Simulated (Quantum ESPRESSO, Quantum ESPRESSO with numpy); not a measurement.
# H: polar coupling, polarons and model mobilities

Aim: how strongly do carriers in H couple to the lattice, and what mobility can be expected? The cell was relaxed beforehand at this level; its volume lies 7.4 % over that of the starting entry.

Program: Quantum ESPRESSO 7.5. Level of theory: DFT PBEsol, scalar-relativistic, plane waves, PseudoDojo stringent norm-conserving pseudopotentials. Results are calculated unless marked as measured.

## (1) Starting point

The structure is tetragonal, space group I4/mmm (No. 139). Conventional cell: a = 3.405 Å, b = 3.405 Å, c = 4.368 Å, α = 90.00°, β = 90.00°, γ = 90.00°. Nearest to H lie 1 H at 0.76 Å.

## (2) Ground state

The self-consistent density of the unstrained cell, on which its band runs build.

scf.in reads:

```
&CONTROL
  calculation = 'scf'
  prefix      = 'x'
  outdir      = './tmp'
  pseudo_dir  = './pseudo'
  tprnfor     = .true.
  tstress     = .true.
/
&SYSTEM
  ibrav       = 0
  nat         = 2
  ntyp        = 1
  ecutwfc     = 72.0
  occupations = 'fixed'
  nbnd        = 3
/
&ELECTRONS
  conv_thr         = 1.0d-12
  mixing_beta      = 0.7
  electron_maxstep = 100
/
ATOMIC_SPECIES
 H       1.0080  H.upf
CELL_PARAMETERS angstrom
    -1.702294959    1.702294959    2.183943510
     1.702294959   -1.702294959    2.183943510
     1.702294959    1.702294959   -2.183943510
ATOMIC_POSITIONS crystal
 H      0.913190277   0.913190277   0.000000000
 H      0.086809723   0.086809723   0.000000000
K_POINTS automatic
 8 8 8 0 0 0
```

Command:

```sh
> OMP_NUM_THREADS=1 mpirun -n 4 pw.x -nk 4 -in scf.in > scf.out
```

What it wrote:

```text
Program PWSCF v.7.5

     This program is part of the open-source Quantum ESPRESSO suite
     for quantum simulation of materials; please cite
         "P. Giannozzi et al., J. Phys.:Condens. Matter 21 395502 (2009);
         "P. Giannozzi et al., J. Phys.:Condens. Matter 29 465901 (2017);
         "P. Giannozzi et al., J. Chem. Phys. 152 154105 (2020);
     in publications or presentations arising from this work. More details at

     Message from routine setup:
[...]
Total force =     0.000047     Total SCF correction =     0.000000

     Computing stress (Cartesian axis) and pressure

          total   stress  (Ry/bohr**3)                   (kbar)     P=        0.21
   0.00000107  -0.00000000  -0.00000000            0.16       -0.00       -0.00
  -0.00000000   0.00000107  -0.00000000           -0.00        0.16       -0.00
  -0.00000000  -0.00000000   0.00000207           -0.00       -0.00        0.30

     Writing all to output data dir ./tmp/x.save/ :
     XML data file, charge density, pseudopotentials, collected wavefunctions

   JOB DONE.
[key lines of the parts left out:]
!    total energy              =      -2.29555045 Ry
convergence has been achieved in   7 iterations
```

Wall time 1.8 s (4 MPI ranks of Arm Neoverse V2, shared host); peak memory 0.08 GiB; 6.6 s of CPU time.

Numbers from this step:

| Property | Result |
| --- | --- |
| free energy | -31.23 eV |
| energy per atom | -15.62 eV |
| volume per atom | 12.66 Å³ |
| pressure | 0.02067 GPa |
| gap on the ground-state mesh | 8.813 eV |

At this level the gap is 8.81 eV on the k-mesh of the self-consistent run, which can miss the band edges.

## (3) Effective masses

The curvature is taken from levels at small steps around each extremum, in 13 directions and at two step lengths.

bands.in reads:

```
&CONTROL
  verbosity = 'high'
  calculation = 'bands'
  prefix      = 'x'
  outdir      = './tmp'
  pseudo_dir  = './pseudo'
/
&SYSTEM
  nbnd = 9
  ibrav       = 0
  nat         = 2
  ntyp        = 1
  ecutwfc     = 72.0
  occupations = 'fixed'
/
&ELECTRONS
  diago_full_acc = .true.
  diago_thr_init = 1.0d-9
  conv_thr         = 1.0d-12
  mixing_beta      = 0.7
  electron_maxstep = 100
/
ATOMIC_SPECIES
 H       1.0080  H.upf
CELL_PARAMETERS angstrom
    -1.702294959    1.702294959    2.183943510
     1.702294959   -1.702294959    2.183943510
     1.702294959    1.702294959   -2.183943510
ATOMIC_POSITIONS crystal
 H      0.913190277   0.913190277   0.000000000
 H      0.086809723   0.086809723   0.000000000
K_POINTS crystal
 212
   0.000000000 -0.500000000  0.000000000 1
  -0.010837146 -0.489162854  0.010837146 1
   0.010837146 -0.510837146  0.010837146 1
   0.013903416 -0.486096584 -0.013903416 1
   0.000000000 -0.500000000  0.015326039 1
  -0.015326039 -0.484673961  0.000000000 1
   0.002168180 -0.482505780 -0.002168180 1
  -0.017494220 -0.502168180  0.017494220 1
      [... 204 more points cut here ...]
```

Command:

```sh
> OMP_NUM_THREADS=1 mpirun -n 4 pw.x -nk 4 -in bands.in > bands.out
```

What it wrote:

```text
[banner, memory and clock lines left out]
Program PWSCF v.7.5

     Atomic positions and unit cell read from directory:
     ./tmp/x.save/

     Message from routine setup:
     using ibrav=0 with symmetry is DISCOURAGED, use correct ibrav instead

     G-vector sticks info

     bravais-lattice index     =            0
     lattice parameter (alat)  =       6.1424  a.u.
     unit-cell volume          =     170.8314 (a.u.)^3
     number of atoms/cell      =            2
     number of atomic types    =            1
     number of electrons       =         2.00
[...]
k =-0.4567-0.0000-0.3721 (  1764 PWs)   bands (ev):

    -8.6633   0.8566   8.5038  10.0294  11.9828  14.9387  16.3474  16.8471
    24.4774

          k =-0.4774 0.0207-0.3721 (  1762 PWs)   bands (ev):

    -8.6595   0.8553   8.4759   9.9821  12.0446  14.8468  16.5919  16.7077
    24.8314

          k =-0.4774-0.0000-0.3514 (  1764 PWs)   bands (ev):

    -8.6619   0.8595   8.4644  10.0536  11.9925  14.9291  16.1421  17.0674
    24.7069

     [... levels at further points cut ...]
          k = 0.5013 0.4535 0.3482 (  1756 PWs)   bands (ev):

    -8.3348   3.1922   4.4201   5.0401  14.0986  15.9830  19.5233  20.8911
    23.9800

     XML data file, pseudopotentials, collected wavefunctions
```

It took 6.9 s on 4 MPI ranks; peak memory 0.08 GiB.

This step gave:

```yaml
gap: 8.813 eV
least_direct_gap_at_the_extrema: 9.511 eV
```

Principal masses from central differences at 0.008 and 0.03 1/Å; none where several bands meet, where no mass tensor could be fitted or where the gap at the point is too small for a parabola; 0.04 and 0.08 1/Å away from Γ, extrapolated to zero step, since the plane-wave count jumps with k. Band extrema:

```csv
band,point,k1,k2,k3,valleys in the zone,degeneracy,E - E_VBM (eV),direct gap there (eV),m1 (m_e),m2 (m_e),m3 (m_e),DOS mass of one valley (m_e),conductivity mass (m_e),non-parabolicity (1/eV)
conduction,N,0,-0.5,0,4,1,8.813,9.511,0.489,1.07,1.39,0.9,0.811,-
conduction,Γ-M 0.81,0.4049,0.4049,-0.4049,2,1,9.484,9.696,1.87,2.85,2.85,2.48,2.43,-
valence,M,0.5,-0.5,-0.5,1,1,0,9.528,1.29,6.83,6.83,3.91,2.8,-
valence,P,0.25,0.25,0.25,2,1,-0.3671,11.61,3.73,3.73,10.2,5.22,4.74,-
```

The refined gap is 8.813 eV, within a few meV of the value on the ground-state mesh.

## (4) Deformation potentials

Levels of different cells share no zero. Differences between bands need none; single edges are taken against the potential at the nuclei.

This step: DFT PBEsol, scalar-relativistic, plane waves, PseudoDojo stringent norm-conserving pseudopotentials (Quantum ESPRESSO with numpy post-processing).

This step gave:

```
modulus for uniform scaling (Voigt)     : 0.6 GPa
conduction volume potential             : 0.585 eV, from the electrostatic potential at the nuclei
valence volume potential                : -1.384 eV, from the electrostatic potential at the nuclei
longitudinal constants                  : 1.3, 1.3, 1.3 GPa, along x, y and z of the run's Cartesian frame, ions relaxed
effective acoustic potentials           : 1.95, 1.94 eV, electrons and holes, as the scattering model takes them: the volume part, with a shear part where a uniaxial potential or b and d were obtained; below cubic symmetry the r.m.s. over the strain directions that were run, each counted once
bulk modulus                            : 0.6 GPa
volume deformation potential of the gap : 1.97 eV, dE_gap/dlnV
```

Central differences at +-0.01; hydro per unit volume strain; mean over a degenerate set; potential at the nuclei: smooth potential under a Gaussian of 0.2 Å, mean over atoms; neither reference gives absolute potentials. Deformation, by row:

```
strain        band     point  kx (Å⁻¹)  ky (Å⁻¹)  kz (Å⁻¹)  dE/d(strain), from the electrostatic potential at the nuclei (eV)  the same from the deepest semicore band (eV)  lowest branch less the mean (eV)  highest branch less the mean (eV)
 hydro  conduction         N     0.923         0    -0.719                                                              0.585                                             -                                 -                                  -
 hydro  conduction  Γ-M 0.81         0         0    -1.165                                                             -0.437                                             -                                 -                                  -
 hydro     valence         M         0         0    -1.438                                                             -1.384                                             -                                 -                                  -
    xx  conduction         N     0.923         0    -0.719                                                             -2.198                                             -                                 -                                  -
    xx  conduction         N         0     0.923     0.719                                                              2.772                                             -                                 -                                  -
    xx  conduction  Γ-M 0.81         0         0    -1.165                                                              1.607                                             -                                 -                                  -
    xx     valence         M         0         0    -1.438                                                             -0.746                                             -                                 -                                  -
    zz  conduction         N     0.923         0    -0.719                                                              1.163                                             -                                 -                                  -
    zz  conduction  Γ-M 0.81         0         0    -1.165                                                             -4.545                                             -                                 -                                  -
    zz     valence         M         0         0    -1.438                                                             -2.644                                             -                                 -                                  -
```

One per cent more volume, by uniform scaling, moves the gap of 8.81 eV by +20 meV.

## (5) Linear response at Γ

The response to fields and displacements at Γ gives ε∞, the Born charges and the optical modes.

This step: DFT PBEsol, scalar-relativistic, plane waves, PseudoDojo stringent norm-conserving pseudopotentials (Quantum ESPRESSO 7.5).

ph.in reads:

```
phonons
&INPUTPH
  prefix = 'x'
  outdir = './tmp'
  fildyn = 'g.dyn'
  tr2_ph = 1.0d-16
  epsil  = .true.
/
0.000000000 0.000000000 0.000000000
```

scf.in is that of step 2.

Command:

```sh
> OMP_NUM_THREADS=1 mpirun -n 4 ph.x -nk 4 -in ph.in > ph.out
```

What it wrote:

```text
[banner, memory and clock lines left out]
Program PHONON v.7.5

     ./tmp/x.save/

     IMPORTANT: XC functional enforced from input :
     Exchange-correlation= PBESOL
                           (   1   4  10   8   0   0   0)
     Any further DFT definition will be discarded
     Please, verify this is what you really want

     G-vector sticks info

     Reading collected, re-writing distributed wavefunctions in ./tmp/

     Number and degeneracy of irreps per q-point
       N         xq(1)         xq(2)         xq(3)   N irreps
[...]
freq (    3) =      -0.415485 [THz] =     -13.859088 [cm-1]
     freq (    4) =       4.896193 [THz] =     163.319427 [cm-1]
     freq (    5) =       4.896193 [THz] =     163.319427 [cm-1]
     freq (    6) =     126.248673 [THz] =    4211.202454 [cm-1]
 **************************************************************************

     Mode symmetry, D_4h(4/mmm) point group:

     freq (   1-   2) =        -18.8  [cm-1]   --> E_u  X_5' M_5'  I
     freq (   3-   3) =        -13.9  [cm-1]   --> A_2u X_4' M_4'  I
     freq (   4-   5) =        163.3  [cm-1]   --> E_g  X_5  M_5   R
     freq (   6-   6) =       4211.2  [cm-1]   --> A_1g X_1  M_1   R
```

Elapsed: 8 s, on 4 MPI ranks; peak memory 0.17 GiB; 32 s of CPU time.

This step gave:

```
Γ frequencies : -18.83, -18.83, -13.86, 163.3, 163.3, 4211 cm⁻¹ (negative: imaginary), no sum rule, no LO-TO term
Γ symmetry    : E_u X_5' M_5' I, E_u X_5' M_5' I, A_2u X_4' M_4' I, E_g X_5 M_5 R, E_g X_5 M_5 R, A_1g X_1 M_1 R
```

ε∞:

```
1.45 0.00 0.00
0.00 1.45 0.00
0.00 0.00 1.64
```

The Born charge (rows field, columns displacement), before the sum rule vanishes on all sites.

Normalised displacements of the dynamical-matrix file; no sum rule. Modes at Γ (negative means imaginary):

```
mode  frequency (cm⁻¹)          symmetry
   1             -18.8   E_u X_5' M_5' I
   2             -18.8   E_u X_5' M_5' I
   3             -13.9  A_2u X_4' M_4' I
   4             163.3     E_g X_5 M_5 R
   5             163.3     E_g X_5 M_5 R
   6            4211.2    A_1g X_1 M_1 R
```

Displacements in mode 1 (-18.8 cm⁻¹), the largest set to 1:
```
H1  -0.25  1.00  0.00
H2  -0.25  1.00  0.00
```

Displacements in mode 6 (4211.2 cm⁻¹), the largest set to 1:
```
H1   0.00  0.00 -1.00
H2   0.00  0.00  1.00
```

The three lowest modes stand at up to 19 cm⁻¹ in size, where pure translations would give zero.

## (6) dynmat.x

The dynamical matrix is diagonalised with the sum rule, and the modes' dipoles give the ionic part of the static constant.

dynmat.in reads:

```
&INPUT
  fildyn = 'g.dyn'
  asr    = 'simple'
  fileig = 'dynmat.eig'
  lperm  = .true.
/
```

Command:

```sh
> dynmat.x -in dynmat.in > dynmat.out
```

What it wrote:

```text
[banner, memory and clock lines left out]
Program DYNMAT v.7.5

     Reading Dynamical Matrix from file g.dyn
     ...Force constants read
     ...epsilon and Z* read
     A direction for q was not specified:TO-LO splitting will be absent

     Polarizability (A^3 units)
     multiply by 0.853623 for Clausius-Mossotti correction
         0.910567    0.000000    0.000000
         0.000000    0.910567    0.000000
         0.000000    0.000000    1.287785

     IR activities are in (D/A)^2/amu units

# mode   [cm-1]    [THz]      IR
    1      0.00    0.0000    0.0000
    2      0.00    0.0000    0.0000
    3      0.00    0.0000    0.0000
    4    164.40    4.9286    0.0000
    5    164.40    4.9286    0.0000
    6   4211.23  126.2494    0.0000

Electronic dielectric permittivity tensor (relative, adimensional)
[...]
... with zone-center polar mode contributions
[...]
0.000000    1.452013    0.000000
         0.000000    0.000000    1.639267
```

It took 0.51 s on 1 thread; peak memory 0.17 GiB.

Unit eigenvectors of the mass-weighted matrix after the sum rule; no LO-TO term. Modes at Γ:

| mode | frequency (cm⁻¹) | symmetry |
| --- | --- | --- |
| 1 | 0.0 | E_u X_5' M_5' I |
| 2 | 0.0 | E_u X_5' M_5' I |
| 3 | 0.0 | A_2u X_4' M_4' I |
| 4 | 164.4 | E_g X_5 M_5 R |
| 5 | 164.4 | E_g X_5 M_5 R |
| 6 | 4211.2 | A_1g X_1 M_1 R |

Each mode apart, no LO-TO term. No line of the infrared spectrum has any intensity.

ε₀ (ions relaxed, fixed cell):

```
1.45 0.00 0.00
0.00 1.45 0.00
0.00 0.00 1.64
```

(Part 1 of 2 ends here.)

[Launcher and loader lines and one remark on files are left out of these logs.]

[Logs are printed without paths, hosts, clocks, repeated set-up lines and the standing remarks that a program may print on its own settings, such as how far it seeks lower states.]

[Hosts, paths, dates, database ids (printed as entryN), source tags and the programs' standing remarks are cut or masked in the printed files.]
